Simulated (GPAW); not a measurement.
# TiB2: what the settings do to the optical spectrum

Aim: to see which settings the spectrum of TiB2 depends on, and what each costs.

Calculated with GPAW 26.7.0; DFT, PBE, plane-wave PAW (GPAW data sets), scalar-relativistic, RPA, optical limit.

### Step 1. The starting structure

The structure is hexagonal, space group P6/mmm (No. 191). The conventional cell has a = 3.029 Å, b = 3.029 Å, c = 3.228 Å, α = 90.00°, β = 90.00°, γ = 120.00°. Nearest to Ti lie 12 B at 2.38 Å. Nearest to B lie 3 B at 1.75 Å and 6 Ti at 2.38 Å. Farther neighbours are not listed.

Structure file:

```cif
data_structure
_symmetry_space_group_name_H-M 'P6/mmm'
_symmetry_Int_Tables_number 191
_cell_length_a 3.0292
_cell_length_b 3.0292
_cell_length_c 3.2284
_cell_angle_alpha 90.000
_cell_angle_beta 90.000
_cell_angle_gamma 120.000
_cell_volume 25.66
loop_
_atom_site_label
_atom_site_type_symbol
_atom_site_symmetry_multiplicity
_atom_site_Wyckoff_symbol
_atom_site_fract_x
_atom_site_fract_y
_atom_site_fract_z
_atom_site_occupancy
Ti1 Ti 1 a 0.00000 0.00000 0.00000 1
B1 B 2 d 0.66667 0.33333 0.50000 1
```

### Step 2. Ground state

The self-consistent density comes first; it also tells whether there is a gap, which decides the occupations and the need for a Drude term.

This step: DFT, PBE, plane-wave PAW (GPAW data sets), scalar-relativistic, ground state (GPAW 26.7.0).

Input file gs.py:

```python
from ase import Atoms
from ase.dft.bandgap import bandgap
from gpaw import GPAW, PW, FermiDirac

atoms = Atoms(['Ti', 'B', 'B'],
              cell=[[3.029199999975, 0.000000000000, 0.000000000000],
                    [-1.514599999987, 2.623364153122, 0.000000000000],
                    [0.000000000000, 0.000000000000, 3.228400000000]],
              scaled_positions=[[0.000000000000, 0.000000000000, 0.000000000000],
                                [0.666666666667, 0.333333333333, 0.500000000000],
                                [0.333333333333, 0.666666666667, 0.500000000000]],
              pbc=[True, True, True])
atoms.calc = GPAW(mode=PW(400), xc='PBE', kpts={'size': (9, 9, 7), 'gamma': True},
                  occupations=FermiDirac(0.05), maxiter=150, txt='gs.txt')
print('energy (eV)', atoms.get_potential_energy())
print('Fermi level (eV)', atoms.calc.get_fermi_level())
print('valence electrons', atoms.calc.get_number_of_electrons())
print('gap (eV)', bandgap(atoms.calc, output=None)[0])
print('direct gap (eV)', bandgap(atoms.calc, direct=True, output=None)[0])
atoms.calc.write('gs.gpw')
```

Launch:

```bash
> OMP_NUM_THREADS=1 python gs.py
```

Numbers of over 12 decimals in the logs are rounded to 6 here.

Output:

```text
__  _  _
 | _ |_)|_||  |
 |__||  | ||/\| - 26.7.0

Versions:
  Python: 3.12.14
  ASE:    3.29.0
  Numpy:  2.5.5
  Scipy:  1.18.1
  Libxc:  7.0.0

Input parameters:
  mode=PW(ecut=400.0),
  kpts=MonkhorstPack(size=(9, 9, 7), gamma=True),
  maxiter=150,
  occupations=Occupations(name='fermi-dirac', width=0.05, fixmagmom=False),
  xc=XC(name='PBE')

Diagonalizing LCAO Hamiltonian
Converting LCAO to pw mode

         B  B

[...]
| band index |      eig [eV] | occ [0-2] |
|          0 |       -45.456 |     2.000 |
|          1 |       -21.823 |     2.000 |
|          2 |       -21.503 |     2.000 |
[...]
|         13 |        17.239 |     0.000 |
|         14 |        17.239 |     0.000 |

No gap
No difference between direct/indirect transitions

--- standard output ---
energy (eV) -23.133758
Fermi level (eV) 11.513739
valence electrons 18.0
gap (eV) 0.0
direct gap (eV) 0.0
[key lines of the parts left out:]
Converged in 9 steps
Free energy:     -23.134769
dipole moment: (-4.823713, -8.354916, -10.281840)  # |e|*Ang
```

Wall time 7.7 s (1 thread of Arm Neoverse V1, shared host); peak memory 0.13 GiB.

This step gave:

* energy: -23.13 eV
* Fermi energy: 11.51 eV
* electrons: 18

There are states at the Fermi level within the smearing, so the occupations stay smeared and the carriers get a Drude term.

### Step 3. Bands for the response

The response needs many more empty bands than the density does.

This step: DFT, PBE, plane-wave PAW (GPAW data sets), scalar-relativistic, bands at fixed density (GPAW 26.7.0).

Input file nscf.py:

```python
from ase.dft.bandgap import bandgap
from gpaw import GPAW, FermiDirac

calc = GPAW('gs.gpw').fixed_density(kpts={'size': (18, 18, 18), 'gamma': True}, nbands=31, convergence={'bands': 25},
                                    occupations=FermiDirac(0.05), txt='nscf.txt')
print('gap (eV)', bandgap(calc, output=None)[0])
print('direct gap (eV)', bandgap(calc, direct=True, output=None)[0])
print('top band over the Fermi level (eV)', min(calc.get_eigenvalues(kpt=k)[24] for k in range(len(calc.get_ibz_k_points()))) - calc.get_fermi_level())
calc.write('full.gpw', mode='all')
```

Launch:

```bash
> OMP_NUM_THREADS=1 python nscf.py
```

Output:

```text
Diagonalizing LCAO Hamiltonian
Converting LCAO to pw mode
convergence criteria:
- Maximum integral of absolute [eigenst]ate change: 4e-08 eV^2 / valence electron
maximum number of iterations: 150

SCF iterations
|iter     |      energy | eigst |  dens |
|iter:   1||             | +1.97 |       |
|iter:   2||             | -0.04 |       |
|iter:   3||             | -1.83 |       |
|iter:   4||             | -3.57 |       |
|iter:   5||             | -5.20 |       |
|iter:   6||             | -6.92 |       |
|iter:   7||             | -7.88c|       |
SCF steps: 7
  __  _  _
 | _ |_)|_||  |
 |__||  | ||/\| - 26.7.0

Versions:
  Python: 3.12.14
  ASE:    3.29.0
  Numpy:  2.5.5
  Scipy:  1.18.1
  Libxc:  7.0.0

Input parameters:
  mode=PW(ecut=400.0),
  convergence={'bands': 25},
  gpts=array([14, 14, 15]),
  kpts=MonkhorstPack(size=(18, 18, 18), gamma=True),
  maxiter=150,
  nbands=31,
  occupations=Occupations(name='fermi-dirac', width=0.05, fixmagmom=False),
  parallel={},
  xc=XC(name='PBE')

--- standard output ---
gap (eV) 0.0
direct gap (eV) 0.0
top band over the Fermi level (eV) 24.932500
```

The job ended after 67 s (1 thread; peak memory 0.27 GiB).

### Step 4. Dielectric function, RPA

Local fields let the induced charge screen the field inside the cell, which as a rule lowers ε, most along directions where the density is uneven.

This step: DFT, PBE, plane-wave PAW (GPAW data sets), scalar-relativistic, RPA, optical limit (GPAW 26.7.0).

Input file df.py:

```python
from gpaw.response.df import DielectricFunction

df = DielectricFunction('full.gpw', frequencies={'type': 'nonlinear', 'domega0': 0.03, 'omega2': 8},
                        ecut=80,
                        eta=0.1,
                        nbands=25,
                        rate=0.1,
                        txt='df.txt')
for direction in ['x', 'z']:
    df.get_dielectric_function(xc='RPA', direction=direction, filename=f'df_{direction}.csv')
```

Launch:

```bash
> OMP_NUM_THREADS=1 python df.py
```

Output:

```text
Using integrator: PointIntegrator
NonLinearFrequencyDescriptor(from 0.000 to 87.150 eV, 528 points)
Nonperiodic BCs:  [False False False]
Using integrator: PointIntegrator
NonLinearFrequencyDescriptor(from 0.000 to 87.150 eV, 528 points)
Nonperiodic BCs:  [False False False]
Using integrator: PointIntegrator

Calculating chi0 body with:
    Ground state adapter containing:
    Number of spins: 1
    Number of kpoints: 5832
    Number of irreducible kpoints: 370
    Number of completely occupied states: 6
    Number of partially occupied states: 12

[...]
Integral kind: spectral function wings

Calculating drude chi0 with:
    Number of frequency points:528
    Plasma frequency decay rate: 0.1 eV

    Ground state adapter containing:
    Number of spins: 1
    Number of kpoints: 5832
    Number of irreducible kpoints: 370
    Number of completely occupied states: 6
    Number of partially occupied states: 12

Symmetries of q_c:
    Direct symmetries (Uq -> q): 24
    Indirect symmetries (TUq -> q): 0
In total 24 allowed symmetries.

370 groups of equivalent kpoints. 93.655693% reduction.

Integral kind: intraband
Plasma frequency:
[[3.09+0.j 0.  -0.j 0.  +0.j]
 [0.  -0.j 3.09+0.j 0.  +0.j]
 [0.  +0.j 0.  +0.j 2.55-0.j]]
```

It took 22 s on 1 thread; peak memory 0.3 GiB.

The Im ε has structure finer than the step of the table below, so its rows give means over 0.5 eV, whole bins alone (the curve runs from 0.305 to 19.9 eV). Peaks (eV: height): E ∥ z 0.59: 45.6.

Sum at mesh points, not converged in k. Table of Im ε by photon energy; means over each step:

```tsv
photon energy (eV)	E ∥ x	E ∥ z
1.0	39.8	31.5
1.5	25.1	26.2
2.0	19.7	22.8
2.5	14.8	15.4
3.0	12.3	14.4
3.5	10.3	11.6
4.0	9.11	11.2
4.5	7.64	11.5
5.0	6.22	10.4
5.5	6.63	8.74
6.0	7.15	7.34
6.5	6.28	6.58
7.0	6.13	6.19
7.5	6.67	7.72
8.0	7.81	9.93
8.5	6.98	8.43
9.0	5.45	4.28
9.5	5.47	2.91
10.0	5.41	2.54
10.5	5.00	2.53
11.0	4.87	3.10
11.5	5.32	3.10
12.0	4.91	2.97
12.5	3.58	2.98
13.0	3.08	2.09
13.5	2.31	2.00
14.0	2.17	1.35
14.5	1.91	1.41
15.0	1.48	1.13
15.5	1.32	1.03
16.0	1.23	0.974
16.5	0.915	0.873
17.0	0.892	0.768
17.5	0.843	0.733
18.0	0.687	0.686
18.5	0.614	0.681
19.0	0.606	0.722
19.5	0.637	0.720
```

### Step 5. Tetrahedron sum

Another way to do the sum over the zone.

Edit df.py of step 4 so:

```diff
@@ -6,5 +6,6 @@
                         nbands=25,
+                        integrationmode='tetrahedron integration',
                         rate=0.1,
                         txt='df.txt')
-for direction in ['x', 'z']:
+for direction in ['x']:
     df.get_dielectric_function(xc='RPA', direction=direction, filename=f'df_{direction}.csv')
```

Launch:

```bash
> OMP_NUM_THREADS=1 python df.py
```

Output:

```text
Using integrator: TetrahedronIntegrator
NonLinearFrequencyDescriptor(from 0.000 to 87.150 eV, 528 points)
Nonperiodic BCs:  [False False False]
Using integrator: TetrahedronIntegrator
NonLinearFrequencyDescriptor(from 0.000 to 87.150 eV, 528 points)
Nonperiodic BCs:  [False False False]
Using integrator: TetrahedronIntegrator

Calculating chi0 body with:
    Ground state adapter containing:
    Number of spins: 1
    Number of kpoints: 5832
    Number of irreducible kpoints: 370
    Number of completely occupied states: 6
    Number of partially occupied states: 12

[...]
In total 24 allowed symmetries.

370 groups of equivalent kpoints. 93.655693% reduction.

Calculating drude chi0 with:
    Number of frequency points:528
    Plasma frequency decay rate: 0.1 eV

    Ground state adapter containing:
    Number of spins: 1
    Number of kpoints: 5832
    Number of irreducible kpoints: 370
    Number of completely occupied states: 6
    Number of partially occupied states: 12

Symmetries of q_c:
    Direct symmetries (Uq -> q): 24
    Indirect symmetries (TUq -> q): 0
In total 24 allowed symmetries.

370 groups of equivalent kpoints. 93.655693% reduction.

Plasma frequency:
[[1.57+0.j 0.  +0.j 0.  +0.j]
 [0.  +0.j 1.57-0.j 0.  +0.j]
 [0.  +0.j 0.  +0.j 2.11+0.j]]
```

Wall time 20 s (1 thread); peak memory 0.31 GiB.

The tetrahedron sum gives smoother curves; where it departs from the point sum, at least one of the two isn't converged on this mesh.

The runs together. The Im ε by photon energy; read off at these points:

```tsv
photon energy (eV)	base run	tetrahedron sum
0.9	45.8	56.1
1.0	43.2	55.2
1.6	26.8	36.9
2.0	19.6	25.6
3.0	12.4	12.5
4.0	9.13	7.87
5.0	5.76	5.08
6.0	7.17	6.61
7.0	6.28	6.23
8.0	7.78	8.76
9.0	5.52	4.62
10.0	5.46	3.99
11.0	4.81	4.00
12.0	4.68	4.51
13.0	3.21	3.55
14.0	2.18	2.62
15.0	1.42	1.83
16.0	1.29	1.20
17.0	0.895	0.873
18.0	0.678	0.720
19.0	0.593	0.650
```

### Step 6. Carrier damping, 0.01 eV

The Drude term's damping is changed.

Edit df.py of step 5 so:

```diff
@@ -6,4 +6,3 @@
                         nbands=25,
-                        integrationmode='tetrahedron integration',
-                        rate=0.1,
+                        rate=0.01,
                         txt='df.txt')
```

Launch:

```bash
> OMP_NUM_THREADS=1 python df.py
```

Output:

```text
Using integrator: PointIntegrator
NonLinearFrequencyDescriptor(from 0.000 to 87.150 eV, 528 points)
Nonperiodic BCs:  [False False False]
Using integrator: PointIntegrator
NonLinearFrequencyDescriptor(from 0.000 to 87.150 eV, 528 points)
Nonperiodic BCs:  [False False False]
Using integrator: PointIntegrator

Calculating chi0 body with:
    Ground state adapter containing:
    Number of spins: 1
    Number of kpoints: 5832
    Number of irreducible kpoints: 370
    Number of completely occupied states: 6
    Number of partially occupied states: 12

[...]
Integral kind: spectral function wings

Calculating drude chi0 with:
    Number of frequency points:528
    Plasma frequency decay rate: 0.01 eV

    Ground state adapter containing:
    Number of spins: 1
    Number of kpoints: 5832
    Number of irreducible kpoints: 370
    Number of completely occupied states: 6
    Number of partially occupied states: 12

Symmetries of q_c:
    Direct symmetries (Uq -> q): 24
    Indirect symmetries (TUq -> q): 0
In total 24 allowed symmetries.

370 groups of equivalent kpoints. 93.655693% reduction.

Integral kind: intraband
Plasma frequency:
[[3.09+0.j 0.  -0.j 0.  +0.j]
 [0.  -0.j 3.09+0.j 0.  +0.j]
 [0.  +0.j 0.  +0.j 2.55-0.j]]
```

It took 21 s on 1 thread; peak memory 0.3 GiB.

The Im ε has structure finer than the step of the table below, so its rows give means over 1 eV, whole bins alone (the curve runs from 0.305 to 19.9 eV). Peaks (eV: height): carrier damping, 0.01 eV 0.9: 43.7.

The runs together. Table of Im ε by photon energy; means over each step:

```tsv
photon energy (eV)	base run	carrier damping, 0.01 eV
1	36.4	33.5
2	20.3	20.0
3	12.2	12.2
4	9.04	9.02
5	6.43	6.41
6	6.99	6.98
7	6.05	6.05
8	7.60	7.60
9	5.62	5.62
10	5.43	5.43
11	4.92	4.92
12	4.83	4.83
13	2.95	2.95
14	2.12	2.12
15	1.54	1.54
16	1.19	1.19
17	0.883	0.883
18	0.705	0.705
19	0.620	0.619
```

### Step 7. ALDA kernel

ALDA on top of RPA lets exchange and correlation respond too.

This step: DFT, PBE, plane-wave PAW (GPAW data sets), scalar-relativistic, linear-response TDDFT with the ALDA kernel, optical limit (GPAW 26.7.0).

Input file df.py:

```python
from gpaw.response.df import DielectricFunction

df = DielectricFunction('full.gpw', frequencies={'type': 'nonlinear', 'domega0': 0.03, 'omega2': 8},
                        ecut=80,
                        eta=0.1,
                        nbands=25,
                        rate=0.1,
                        txt='df.txt')
for direction in ['x']:
    df.get_dielectric_function(xc='ALDA', direction=direction, filename=f'df_{direction}.csv')
```

Launch:

```bash
> OMP_NUM_THREADS=1 python df.py
```

Output:

```text
Using integrator: PointIntegrator
NonLinearFrequencyDescriptor(from 0.000 to 87.150 eV, 528 points)
Nonperiodic BCs:  [False False False]
Using integrator: PointIntegrator
NonLinearFrequencyDescriptor(from 0.000 to 87.150 eV, 528 points)
Nonperiodic BCs:  [False False False]
Using integrator: PointIntegrator

Calculating chi0 body with:
    Ground state adapter containing:
    Number of spins: 1
    Number of kpoints: 5832
    Number of irreducible kpoints: 370
    Number of completely occupied states: 6
    Number of partially occupied states: 12

[...]
Integral kind: spectral function wings

Calculating drude chi0 with:
    Number of frequency points:528
    Plasma frequency decay rate: 0.1 eV

    Ground state adapter containing:
    Number of spins: 1
    Number of kpoints: 5832
    Number of irreducible kpoints: 370
    Number of completely occupied states: 6
    Number of partially occupied states: 12

Symmetries of q_c:
    Direct symmetries (Uq -> q): 24
    Indirect symmetries (TUq -> q): 0
In total 24 allowed symmetries.

370 groups of equivalent kpoints. 93.655693% reduction.

Integral kind: intraband
Plasma frequency:
[[3.09+0.j 0.  -0.j 0.  +0.j]
 [0.  -0.j 3.09+0.j 0.  +0.j]
 [0.  +0.j 0.  +0.j 2.55-0.j]]
```

The job ended after 23 s (1 thread; peak memory 0.53 GiB).

The runs together. Im ε against photon energy; read off at these points:

```tsv
photon energy (eV)	base run	ALDA kernel
0.50	44.4	44.5
0.91	45.9	46.0
1.00	43.2	43.4
1.50	26.2	26.4
2.00	19.6	19.8
2.50	14.9	15.1
3.00	12.4	12.6
3.50	9.90	10.1
4.00	9.13	9.31
4.50	7.55	7.75
5.00	5.76	5.96
5.50	6.50	6.78
6.00	7.17	7.49
6.50	6.37	6.56
7.00	6.28	6.48
7.50	6.86	7.06
8.00	7.78	7.97
8.50	7.11	7.07
9.00	5.52	5.60
9.50	5.57	5.83
10.00	5.46	5.68
10.50	4.99	5.21
11.00	4.81	5.07
11.50	5.42	5.75
12.00	4.68	4.73
12.50	3.46	3.40
13.00	3.21	3.14
13.50	2.19	2.16
14.00	2.18	2.16
14.50	1.92	1.88
15.00	1.42	1.37
15.50	1.34	1.30
16.00	1.29	1.23
16.50	0.893	0.852
17.00	0.895	0.874
17.50	0.863	0.815
18.00	0.678	0.640
18.50	0.613	0.582
19.00	0.593	0.576
19.50	0.637	0.588
```

The most distinct maxima of the Im ε (base run) lie at 0.91 and 1.56 eV, the highest at 0.911 eV. 

### Step 8. Fewer bands

Transitions reach only as high as the empty bands summed, and the bands left out also lower the static response.

This step: DFT, PBE, plane-wave PAW (GPAW data sets), scalar-relativistic, RPA, optical limit (GPAW 26.7.0).

Input file df.py:

```python
from gpaw.response.df import DielectricFunction

df = DielectricFunction('full.gpw', frequencies={'type': 'nonlinear', 'domega0': 0.03, 'omega2': 8},
                        ecut=80,
                        eta=0.1,
                        nbands=14,
                        rate=0.1,
                        txt='df.txt')
for direction in ['x']:
    df.get_dielectric_function(xc='RPA', direction=direction, filename=f'df_{direction}.csv')
```

Launch:

```bash
> OMP_NUM_THREADS=1 python df.py
```

Output:

```text
Using integrator: PointIntegrator
NonLinearFrequencyDescriptor(from 0.000 to 64.819 eV, 497 points)
Nonperiodic BCs:  [False False False]
Using integrator: PointIntegrator
NonLinearFrequencyDescriptor(from 0.000 to 64.819 eV, 497 points)
Nonperiodic BCs:  [False False False]
Using integrator: PointIntegrator

Calculating chi0 body with:
    Ground state adapter containing:
    Number of spins: 1
    Number of kpoints: 5832
    Number of irreducible kpoints: 370
    Number of completely occupied states: 6
    Number of partially occupied states: 12

[...]
Integral kind: spectral function wings

Calculating drude chi0 with:
    Number of frequency points:497
    Plasma frequency decay rate: 0.1 eV

    Ground state adapter containing:
    Number of spins: 1
    Number of kpoints: 5832
    Number of irreducible kpoints: 370
    Number of completely occupied states: 6
    Number of partially occupied states: 12

Symmetries of q_c:
    Direct symmetries (Uq -> q): 24
    Indirect symmetries (TUq -> q): 0
In total 24 allowed symmetries.

370 groups of equivalent kpoints. 93.655693% reduction.

Integral kind: intraband
Plasma frequency:
[[3.09+0.j 0.  -0.j 0.  +0.j]
 [0.  -0.j 3.09+0.j 0.  +0.j]
 [0.  +0.j 0.  +0.j 2.55-0.j]]
```

The job ended after 15 s (1 thread; peak memory 0.29 GiB).

The runs together. Table of Im ε by photon energy; read off at these points:

```tsv
photon energy (eV)	base run	fewer bands
1.0	43.2	43.2
1.6	26.8	26.8
2.0	19.6	19.6
3.0	12.4	12.4
4.0	9.13	9.15
5.0	5.76	5.79
6.0	7.17	7.24
7.0	6.28	6.35
8.0	7.78	7.73
9.0	5.52	4.44
10.0	5.46	3.65
11.0	4.81	1.44
12.0	4.68	0.676
13.0	3.21	0.387
14.0	2.18	-
15.0	1.42	-
16.0	1.29	-
17.0	0.895	-
18.0	0.678	-
19.0	0.593	-
```

### Step 9. Outcome

**Reading.** The carriers' damping of 0.1 eV is typed, not computed; it shapes the response at the lowest energies. In this version of GPAW the matrix elements of the optical limit are incomplete, which can lower ε − 1 by up to a tenth where first-row anions or d states rule, and shift it by more in d metals. GPAW's carrier term has the form −ωp²/(ω + i·rate)², which damps like twice the rate and fails at low energy, so the curves leave the lowest energies out. In the base run the sum runs over mesh points 0.13 Å⁻¹ apart with no interpolation, so peaks are partly noise of the mesh, and the Drude plasma energy, a sum over the Fermi surface, isn't converged.

[Machine, clock and banner lines and Python warnings are left out of the logs.]

[Logs are printed without paths, hosts, clocks, repeated set-up lines and the standing remarks that a program may print on its own settings, such as how far it seeks lower states.]

[Hosts, paths, dates, database ids (printed as entryN), source tags and the programs' standing remarks are cut or masked in the printed files.]
